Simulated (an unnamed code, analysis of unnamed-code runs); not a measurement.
**A defect in a sheet: V_Cl in monolayer HfNCl**

Question: what does V_Cl cost in monolayer HfNCl, which spin state does it take, and where do its states lie against the vacuum level? Model: a cell of 54 host atoms with 1 Cl taken out, with vacuum above and below.

Main program and level: unnamed code; plane-wave PAW DFT, PBEsol; supercells relaxed in a periodic cell with vacuum, the primitive cell and the final single points with the Coulomb interaction cut along the normal.

### 1. Set-up

The cell holds 53 atoms: 18 Hf, 18 N and 17 Cl. Cell: a = 10.675 Å, b = 10.675 Å, c = 39.000 Å, α = 90.0°, β = 90.0°, γ = 120.0°. It derives from HfNCl (HfNCl monolayer (from R-3m)), repeated 3×3×1. Vacuum lies along c. Nearest the centre at fractional (0.667, 0.667, 0.421): Hf49 at 2.72 Å, Hf32 at 2.72 Å, Hf26 at 2.72 Å, N50 at 3.03 Å, N44 at 3.03 Å, N27 at 3.03 Å, Cl40 at 3.56 Å, Cl52 at 3.56 Å.

Coordinates:

```xyz
53
Lattice="10.6751 0.0000 0.0000 -5.3376 9.2449 0.0000 0.0000 0.0000 39.0000" Properties=species:S:1:pos:R:3
Hf    0.0000    2.0544   20.7960
Hf    1.7792    1.0272   18.2040
N     0.0000    2.0544   18.6465
N     1.7792    1.0272   20.3535
Cl    3.5584    0.0000   16.4143
Cl    3.5584    0.0000   22.5857
Hf   -1.7792    5.1361   20.7960
Hf    0.0000    4.1089   18.2040
N    -1.7792    5.1361   18.6465
N     0.0000    4.1089   20.3535
Cl    1.7792    3.0816   16.4143
Cl    1.7792    3.0816   22.5857
Hf   -3.5584    8.2177   20.7960
Hf   -1.7792    7.1905   18.2040
N    -3.5584    8.2177   18.6465
N    -1.7792    7.1905   20.3535
Cl    0.0000    6.1633   16.4143
Cl    0.0000    6.1633   22.5857
Hf    3.5584    2.0544   20.7960
Hf    5.3376    1.0272   18.2040
N     3.5584    2.0544   18.6465
N     5.3376    1.0272   20.3535
Cl    7.1167    0.0000   16.4143
Cl    7.1167    0.0000   22.5857
Hf    1.7792    5.1361   20.7960
Hf    3.5584    4.1089   18.2040
N     1.7792    5.1361   18.6465
N     3.5584    4.1089   20.3535
Cl    5.3376    3.0816   16.4143
Cl    5.3376    3.0816   22.5857
Hf    0.0000    8.2177   20.7960
Hf    1.7792    7.1905   18.2040
N     0.0000    8.2177   18.6465
N     1.7792    7.1905   20.3535
Cl    3.5584    6.1633   22.5857
Hf    7.1167    2.0544   20.7960
Hf    8.8959    1.0272   18.2040
N     7.1167    2.0544   18.6465
N     8.8959    1.0272   20.3535
Cl   10.6751    0.0000   16.4143
Cl   10.6751    0.0000   22.5857
Hf    5.3376    5.1361   20.7960
Hf    7.1167    4.1089   18.2040
N     5.3376    5.1361   18.6465
N     7.1167    4.1089   20.3535
Cl    8.8959    3.0816   16.4143
Cl    8.8959    3.0816   22.5857
Hf    3.5584    8.2177   20.7960
Hf    5.3376    7.1905   18.2040
N     3.5584    8.2177   18.6465
N     5.3376    7.1905   20.3535
Cl    7.1167    6.1633   16.4143
Cl    7.1167    6.1633   22.5857
```

The cell's shortest repeat is 10.7 Å.

### 2. The perfect sheet

One layer is cut from the bulk crystal and relaxed, atoms and in-plane cell, with the Coulomb interaction cut along the normal so that the layer doesn't feel its images.

File cell/input.yaml:

```yaml
crystal:
  lattice:
    - [3.564587, 0.0, 0.0]
    - [-1.782293, 3.087023, 0.0]
    - [0.0, 0.0, 30.205207]
  atoms:
    - { symbol: Hf, position: [0.3333333, 0.6666667, 0.5429699] }
    - { symbol: Hf, position: [0.6666667, 0.3333333, 0.4570301] }
    - { symbol: "N", position: [0.3333333, 0.6666667, 0.471727] }
    - { symbol: "N", position: [0.6666667, 0.3333333, 0.528273] }
    - { symbol: Cl, position: [1.0, 0.0, 0.3972825] }
    - { symbol: Cl, position: [1.0, 0.0, 0.6027175] }
  periodic: [true, true, false]
basis:
  ecutwfc: 420
  xc_grid: 2
hamiltonian:
  xc: pbesol
kpoints:
  mp_grid: { grid: [11, 11, 1] }
scf:
  occupations: { method: fermi_dirac, width: 0.02 }
  max_iter: 100
relax:
  f_tol: 0.005
  max_steps: 60
  cell: {}
output:
  forces: true
checkpoint:
  write: "../cell.run"
  compress: false
  write_wavefunctions: false
  write_every: 100000
```

Run with:

```bash
$ dft run input.yaml --threads 4 --pin off --max-ram 10362MiB --backend cpu --events-out ev --progress --plain --runs-dir out
```

Numbers of over 12 decimals in the logs are rounded to 6 here.

What it wrote:

```text
[... repeated set-up lines and file paths are left out, and long positions are rounded to six places ...]
Warning: crystal.periodic: the lattice vector that does not repeat stood 0.000° off the slab's normal, 30.205 Å along it as the deck builds it. [...]
crystal.periodic: the lattice vector that does not repeat stood 0.000° off the slab's normal, 30.205 Å along it as the deck builds it. [...]
Engine: dft, aarch64-unknown-linux-gnu
Pseudopotentials: kind: paw
Pseudopotential: Hf, paw, valence charge 26, recommended cutoff 420 eV (normal), Hf.paw
Pseudopotential: N, paw, valence charge 5, recommended cutoff 420 eV (normal), N.paw
Pseudopotential: Cl, paw, valence charge 7, recommended cutoff 420 eV (normal), Cl.paw
Functional definition: PBEsol
  exchange = pbesol_x
  correlation = pbesol_c
Crystal: 6 atoms, lattice volume = 398.458 Å³
Basis set: ecut = 420 eV, 7663 PW (Γ), exchange–correlation on 48×48×486 points (8 copies of the dense FFT grid, shifted against one another)
Bands: 46, of which v1, the nominal top of the filled ones, is band 38 counted from 1 (37 counted from 0)
Symmetry: 12 space group operations
Space group: P-3m1 (ITA 164), of the structure as read, at distance tolerance 7.4e-5 Å
k-points: 16 of 121
Non-local potential: Hf, projectors of the file, l = 0: 3, l = 1: 2, l = 2: 2, l = 3: 3
Non-local potential: N, projectors of the file, l = 0: 2, l = 1: 2, l = 2: 1
Non-local potential: Cl, projectors of the file, l = 0: 2, l = 1: 2, l = 2: 2
PAW form: soft (Blöchl's): semilocal exchange-correlation on the pseudo side does not see the compensation charge
PAW frozen core: Hf, regenerated for the run's functional, and the local potential with it (the file was generated under x = pbe(κ = 0.804, μ = 0.219515), c = pbe(β = 0.066725))
PAW frozen core: N, regenerated for the run's functional, and the local potential with it (the file was generated under x = pbe(κ = 0.804, μ = 0.219515), c = pbe(β = 0.066725))
PAW frozen core: Cl, regenerated for the run's functional, and the local potential with it (the file was generated under x = pbe(κ = 0.804, μ = 0.219515), c = pbe(β = 0.066725))
PAW one-centre angular grid: Hf, 590 points (default); XC on 64 Gauss nodes
PAW one-centre angular grid: N, 110 points (default); XC on 64 Gauss nodes
PAW one-centre angular grid: Cl, 110 points (default); XC on 64 Gauss nodes
Initial density: superposition of atomic densities (neutral atoms: chi_scale 0, normalization atom), corrected by the library's trained network
Initial wavefunctions: pseudopotential atomic-orbital guess
Functional: x = pbesol(κ = 0.804, μ = 0.123457), c = pbesol(β = 0.046)
[...]
relax step   2: F+E_penalty+E_count = -34086.10774996 eV  Δ(F+E_penalty+E_count) = +2.842e-4 eV  max|allowed force component| = 1.725e-1 eV/Å  Δτ_max = 0.0414 Å  P = +0.355 N/m  Ω = 397.379 Å³  energy of the carried Pulay correction = +4.089e-4 eV  fix = [c, alpha, beta]  (6 SCF iters, dr2 threshold 6.00e-7 eV, rejected (line search))
[...]
relax step   5: F+E_penalty+E_count = -34086.11130973 eV  Δ(F+E_penalty+E_count) = +5.290e-4 eV  max|allowed force component| = 3.229e-3 eV/Å  Δτ_max = 0.0000 Å  P = -0.021 N/m  Ω = 397.070 Å³  fix = [c, alpha, beta]  reactions: c -0.000 N/m  stress off target by 2.07e-2 N/m on what of the cell is left free  SCF on the basis re-selected at this cell (its energy is not comparable with the rows above)  (6 SCF iters)
basis re-selected at this cell: Δ(F+E_penalty+E_count) = +5.290e-4 eV, ΔP = -0.009 N/m vs the last step (what re-selecting the basis moved, of the pressure what is left beyond the Pulay correction that the steps carried, after the strain that the cell walked [...]
SCF converged after 6 iterations
Free energy (F): -34086.111310 eV
Harris-Foulkes:  -34086.111310 eV  (|F-HF|=5.82e-11)
Internal energy: -34086.111310 eV  (E = F + TS)
E sigma→0 (E₀):  -34086.111310 eV
Fermi energy:    -5.478779 eV
--- Per-component energies (eV) ---
  E_band       = -1578.899528
  E_kinetic    = 1430.145707
  E_local      = -345715.343795  (includes V_loc(G=0)·N_el)
  E_nonlocal   = -2325.477628
  E_hartree    = 171575.734824
  E_xc         = -927.301422
  E_vxc        = -928.007444  (∫ρ·V_xc dr)
  E_paw        = -15142.595968  (= ΣΔE_a)
  E_vpaw       = 2808.313748  (= ΣTr[D̂ρ^β])
  E_aug_tail   = 0.000377  (compensation charges beyond the density's cutoff)
  E_ewald      = 157016.011351
  E_core_change = 2.715245  (= ΣΔE_core)
  E_smearing   = -0.000000  (= −TS)
  E_closure    = 0.000000  (closes the sum)
  Σ components = -34086.111310   (vs F -34086.111310, Δ=0.00e0)
--- Forces (eV/Å), atoms counted from 1 ---
  atom   1  Hf    -0.00000000     0.00000000     0.00246920
  atom   2  Hf     0.00000000     0.00000000    -0.00246920
  atom   3  N     -0.00000000    -0.00000000    -0.00322851
  atom   4  N      0.00000000     0.00000000     0.00322851
  atom   5  Cl     0.00000000     0.00000000    -0.00042023
  atom   6  Cl     0.00000000    -0.00000000     0.00042023
  max |Σ_I F_I| component: 9.71e-17 eV/Å
--- 2D stress c σ (N/m, compression-positive) ---
       -0.020723       0.000000      -0.000000
        0.000000      -0.020723       0.000000
       -0.000000       0.000000      -0.000000
  P = ½ c Tr σ = -0.0207 N/m
--- Relaxed structure (4 steps of the walk, 3 accepted, 1 SCFs on fresh bases) ---
  F+E_penalty+E_count = -34086.11130973 eV   max|allowed force component| = 3.229e-3 eV/Å   (the final SCF, on the basis selected at the relaxed cell)
  cell:  # Å, volume = 397.0700 Å³
    - [3.558373, -2.8817189300969604e-7, 0]
    - [-1.779186, 3.081642, 0]
    - [0, 0, 36.210413]
  atoms:
    - { symbol: Hf, position: [0.333333, 0.666667, 0.452869] }
    - { symbol: Hf, position: [0.666667, 0.333333, 0.381289] }
    - { symbol: N, position: [0.333333, 0.666667, 0.393509] }
    - { symbol: N, position: [0.666667, 0.333333, 0.440649] }
    - { symbol: Cl, position: [1.000000, 0, 0.331863] }
    - { symbol: Cl, position: [1.000000, 0, 0.502295] }
```

It took 45 s on 4 threads of Arm Neoverse N1, shared host; peak memory 1 GiB.

The in-plane vectors went from 3.565 and 3.565 Å, as in the bulk, to 3.558 and 3.558 Å; the layer is 6.17 Å thick between its outer atoms.

### 3. Does the sheet stay flat and symmetric?

The defect-free supercell is relaxed from atoms displaced by 0.08 Å at random. A buckling or a charge-density wave of the sheet itself would otherwise be counted to the defect.

File pristine.relax/input.yaml:

```yaml
crystal:
  lattice:
    - [10.6751189583, -8.645e-07, 0.0]
    - [-5.3375587304, 9.2449246385, 0.0]
    - [0.0, 0.0, 18.0]
  atoms:
    - { symbol: Hf, position: [0.1111111111, 0.2222222222, 0.5719983934] }
    - { symbol: Hf, position: [0.2222222222, 0.1111111111, 0.4280016066] }
    - { symbol: "N", position: [0.1111111111, 0.2222222222, 0.4525840522] }
    - { symbol: "N", position: [0.2222222222, 0.1111111111, 0.5474159478] }
    - { symbol: Cl, position: [0.3333333333, 0.0, 0.3285719601] }
    - { symbol: Cl, position: [0.3333333333, 0.0, 0.6714280399] }
    - { symbol: Hf, position: [0.1111111111, 0.5555555556, 0.5719983934] }
    - { symbol: Hf, position: [0.2222222222, 0.4444444444, 0.4280016066] }
    - { symbol: "N", position: [0.1111111111, 0.5555555556, 0.4525840522] }
    - { symbol: "N", position: [0.2222222222, 0.4444444444, 0.5474159478] }
    - { symbol: Cl, position: [0.3333333333, 0.3333333333, 0.3285719601] }
    - { symbol: Cl, position: [0.3333333333, 0.3333333333, 0.6714280399] }
    - { symbol: Hf, position: [0.1111111111, 0.8888888889, 0.5719983934] }
    - { symbol: Hf, position: [0.2222222222, 0.7777777778, 0.4280016066] }
    - { symbol: "N", position: [0.1111111111, 0.8888888889, 0.4525840522] }
    - { symbol: "N", position: [0.2222222222, 0.7777777778, 0.5474159478] }
    - { symbol: Cl, position: [0.3333333333, 0.6666666667, 0.3285719601] }
    - { symbol: Cl, position: [0.3333333333, 0.6666666667, 0.6714280399] }
    - { symbol: Hf, position: [0.4444444444, 0.2222222222, 0.5719983934] }
    - { symbol: Hf, position: [0.5555555556, 0.1111111111, 0.4280016066] }
    - { symbol: "N", position: [0.4444444444, 0.2222222222, 0.4525840522] }
    - { symbol: "N", position: [0.5555555556, 0.1111111111, 0.5474159478] }
    - { symbol: Cl, position: [0.6666666667, 0.0, 0.3285719601] }
    - { symbol: Cl, position: [0.6666666667, 0.0, 0.6714280399] }
    - { symbol: Hf, position: [0.4444444444, 0.5555555556, 0.5719983934] }
    - { symbol: Hf, position: [0.5555555556, 0.4444444444, 0.4280016066] }
    - { symbol: "N", position: [0.4444444444, 0.5555555556, 0.4525840522] }
    - { symbol: "N", position: [0.5555555556, 0.4444444444, 0.5474159478] }
    - { symbol: Cl, position: [0.6666666667, 0.3333333333, 0.3285719601] }
    - { symbol: Cl, position: [0.6666666667, 0.3333333333, 0.6714280399] }
    - { symbol: Hf, position: [0.4444444444, 0.8888888889, 0.5719983934] }
    - { symbol: Hf, position: [0.5555555556, 0.7777777778, 0.4280016066] }
    - { symbol: "N", position: [0.4444444444, 0.8888888889, 0.4525840522] }
    - { symbol: "N", position: [0.5555555556, 0.7777777778, 0.5474159478] }
    - { symbol: Cl, position: [0.6666666667, 0.6666666667, 0.3285719601] }
    - { symbol: Cl, position: [0.6666666667, 0.6666666667, 0.6714280399] }
    - { symbol: Hf, position: [0.7777777778, 0.2222222222, 0.5719983934] }
    - { symbol: Hf, position: [0.8888888889, 0.1111111111, 0.4280016066] }
    - { symbol: "N", position: [0.7777777778, 0.2222222222, 0.4525840522] }
    - { symbol: "N", position: [0.8888888889, 0.1111111111, 0.5474159478] }
    - { symbol: Cl, position: [1.0, 0.0, 0.3285719601] }
    - { symbol: Cl, position: [1.0, 0.0, 0.6714280399] }
    - { symbol: Hf, position: [0.7777777778, 0.5555555556, 0.5719983934] }
    - { symbol: Hf, position: [0.8888888889, 0.4444444444, 0.4280016066] }
    - { symbol: "N", position: [0.7777777778, 0.5555555556, 0.4525840522] }
    - { symbol: "N", position: [0.8888888889, 0.4444444444, 0.5474159478] }
    - { symbol: Cl, position: [1.0, 0.3333333333, 0.3285719601] }
    - { symbol: Cl, position: [1.0, 0.3333333333, 0.6714280399] }
    - { symbol: Hf, position: [0.7777777778, 0.8888888889, 0.5719983934] }
    - { symbol: Hf, position: [0.8888888889, 0.7777777778, 0.4280016066] }
    - { symbol: "N", position: [0.7777777778, 0.8888888889, 0.4525840522] }
    - { symbol: "N", position: [0.8888888889, 0.7777777778, 0.5474159478] }
    - { symbol: Cl, position: [1.0, 0.6666666667, 0.3285719601] }
    - { symbol: Cl, position: [1.0, 0.6666666667, 0.6714280399] }
basis:
  ecutwfc: 420
  xc_grid: 2
hamiltonian:
  xc: pbesol
kpoints:
  mp_grid: { grid: [1, 1, 1] }
scf:
  occupations: { method: fermi_dirac, width: 0.01 }
  max_iter: 100
output:
  forces: true
relax:
  f_tol: 0.015
  max_steps: 100
  random_displacement: { amplitude: 0.08, seed: 7301 }
```

What it wrote:

```text
[...]
Crystal: 54 atoms, lattice volume = 1776.432 Å³
Basis set: ecut = 420 eV, 34687 PW (Γ), exchange–correlation on 144×144×250 points (8 copies of the dense FFT grid, shifted against one another)
Bands: 411, of which v1, the nominal top of the filled ones, is band 342 counted from 1 (341 counted from 0)
Symmetry: 1 space group operations
k-points: 1
[...]
SCF iter   1: F=—  HF=-306772.660379 eV  |F-HF|=—  |Δ(HF+E_count)|=         —  Δρ=6.99e-3  dr2=1.99e0  ethr=1.77e-3  ⟨swp⟩=7.0  Hψ=1502  notcnv=0  defer=55
[...]
SCF iter   8: F=-306772.282014 eV  HF=-306772.282015 eV  |F-HF|=4.15e-7  |Δ(HF+E_count)|=   7.67e-6  Δρ=6.47e-6  dr2=1.12e-6  ethr=8.22e-10  ⟨swp⟩=4.0  Hψ=1351  notcnv=0
SCF 1 converged in 8 iterations: F = -306772.282014 eV  dr2 = 1.12e-6
[...]
- { symbol: Cl, position: [0.332351, 0.665922, 0.671509] }
    - { symbol: Hf, position: [0.443463, 0.221493, 0.572308] }
    - { symbol: Hf, position: [0.554562, 0.110383, 0.428557] }
    - { symbol: N, position: [0.443462, 0.221497, 0.452837] }
    - { symbol: N, position: [0.554572, 0.110378, 0.548028] }
    - { symbol: Cl, position: [0.665658, -0.000717, 0.329361] }
    - { symbol: Cl, position: [0.665678, -0.000740, 0.671511] }
[...]
- { symbol: Hf, position: [0.776800, 0.554827, 0.572310] }
    - { symbol: Hf, position: [0.887910, 0.443705, 0.428562] }
    - { symbol: N, position: [0.776802, 0.554825, 0.452839] }
    - { symbol: N, position: [0.887911, 0.443709, 0.548033] }
    - { symbol: Cl, position: [0.999011, 0.332599, 0.329362] }
    - { symbol: Cl, position: [0.999036, 0.332579, 0.671509] }
    - { symbol: Hf, position: [0.776781, 0.888157, 0.572306] }
    - { symbol: Hf, position: [0.887896, 0.777045, 0.428549] }
    - { symbol: N, position: [0.776777, 0.888148, 0.452835] }
    - { symbol: N, position: [0.887893, 0.777046, 0.548021] }
    - { symbol: Cl, position: [0.999028, 0.665912, 0.329361] }
    - { symbol: Cl, position: [0.998998, 0.665944, 0.671512] }
[key lines of the parts left out:]
SCF converged after 6 iterations
Free energy (F): -306775.140822 eV
Fermi energy:    3.372988 eV
```

It took 2 min on 4 threads; peak memory 2.4 GiB.

At the zone centre alone the symmetric supercell lies within 3 meV an atom of the primitive cell's dense mesh.

It ends 0.004 eV below the symmetric cell, so the symmetric sheet is kept as the host.

### 4. Band edges against the vacuum level

With the interaction cut along the normal, the potential far from the sheet is the zero of energy, so band edges and defect states of different cells share one scale, as long as a cell has no dipole along the normal.

File host/input.yaml:

```yaml
crystal:
  lattice:
    - [3.5583729861, -2.882e-07, 0.0]
    - [-1.7791862435, 3.0816415462, 0.0]
    - [0.0, 0.0, 39.0]
  atoms:
    - { symbol: Hf, position: [0.3333333333, 0.6666666667, 0.5332300277] }
    - { symbol: Hf, position: [0.6666666667, 0.3333333333, 0.4667699723] }
    - { symbol: "N", position: [0.3333333333, 0.6666666667, 0.4781157164] }
    - { symbol: "N", position: [0.6666666667, 0.3333333333, 0.5218842836] }
    - { symbol: Cl, position: [1.0, 0.0, 0.4208793662] }
    - { symbol: Cl, position: [1.0, 0.0, 0.5791206338] }
  periodic: [true, true, false]
basis:
  ecutwfc: 420
  xc_grid: 2
hamiltonian:
  xc: pbesol
kpoints:
  mp_grid: { grid: [3, 3, 1] }
  band_path: { path: [VBM, CBM], npoints: 1 }
scf:
  occupations: { method: fixed }
  max_iter: 100
output:
  forces: true
  eigenvalues: true
  write_potential: true
  volumetric_format: npy
```

What it wrote:

```text
[...]
Crystal: 6 atoms, lattice volume = 427.660 Å³
Basis set: ecut = 420 eV, 8237 PW (Γ), exchange–correlation on 48×48×540 points (8 copies of the dense FFT grid, shifted against one another)
Bands: 46, of which v1, the nominal top of the filled ones, is band 38 counted from 1 (37 counted from 0)
Symmetry: 12 space group operations
[...]
k-points: 3 of 9
[...]
SCF iter   1: F=—  HF=-34086.180291 eV  |F-HF|=—  |Δ(HF+E_count)|=         —  Δρ=4.86e-3  dr2=2.34e-1  ethr=1.77e-3  ⟨swp⟩=6.3  Hψ=698  notcnv=0  defer=18
[...]
SCF iter   8: F=-34086.126485 eV  HF=-34086.126485 eV  |F-HF|=1.05e-7  |Δ(HF+E_count)|=   6.18e-7  Δρ=2.57e-6  dr2=1.95e-8  ethr=1.32e-10  ⟨swp⟩=31.7  Hψ=1893  notcnv=0
SCF 1 converged in 8 iterations: F = -34086.126485 eV  dr2 = 1.95e-8
[...]
NSCF: frozen V_eff on 7 k-points
[...]
WARN: The input density's exchange-correlation potential varies sharply where the density is thin. Do not read a vacuum level from v_tot or v_xc, or from such a field of the output density. [...]
SCF converged after 8 iterations
Free energy (F): -34086.126485 eV
[...]
Internal energy: -34086.126485 eV  (E = F + TS)
E sigma→0 (E₀):  -34086.126485 eV
Fermi energy:    -6.671087 eV
[...]
--- Forces (eV/Å), atoms counted from 1 ---
  atom   1  Hf     0.00000000    -0.00000000    -0.02264327
  atom   2  Hf    -0.00000000     0.00000000     0.02264327
  atom   3  N      0.00000000    -0.00000000    -0.06779615
  atom   4  N      0.00000000    -0.00000000     0.06779615
  atom   5  Cl    -0.00000000    -0.00000000     0.03645217
  atom   6  Cl     0.00000000     0.00000000    -0.03645217
  max |Σ_I F_I| component: 8.79e-17 eV/Å
--- Band table (eV) ---
[...]
[... further k-points left out ...]
  ° read free of the cell's end (the report's vacuum.weakly_bound_levels)
```

It took 12 s on 4 threads; peak memory 0.8 GiB.

The band edges were searched for over the zone, on the density of this mesh. The valence top lies 6.67 eV and the conduction bottom 4.33 eV below the vacuum level: a gap of 2.34 eV.

(Continued in part 2 of 3.)

[Logs are printed without paths, hosts, clocks, repeated set-up lines and the standing remarks that a program may print on its own settings, such as how far it seeks lower states.]

[Hosts, paths, dates, database ids (printed as entryN), source tags and the programs' standing remarks are cut or masked in the printed files.]

[Maps of the electrostatic potential energy from the unnamed code leave out the sawtooth potential of an applied field or a dipole correction, so their vacuum need not be flat.]
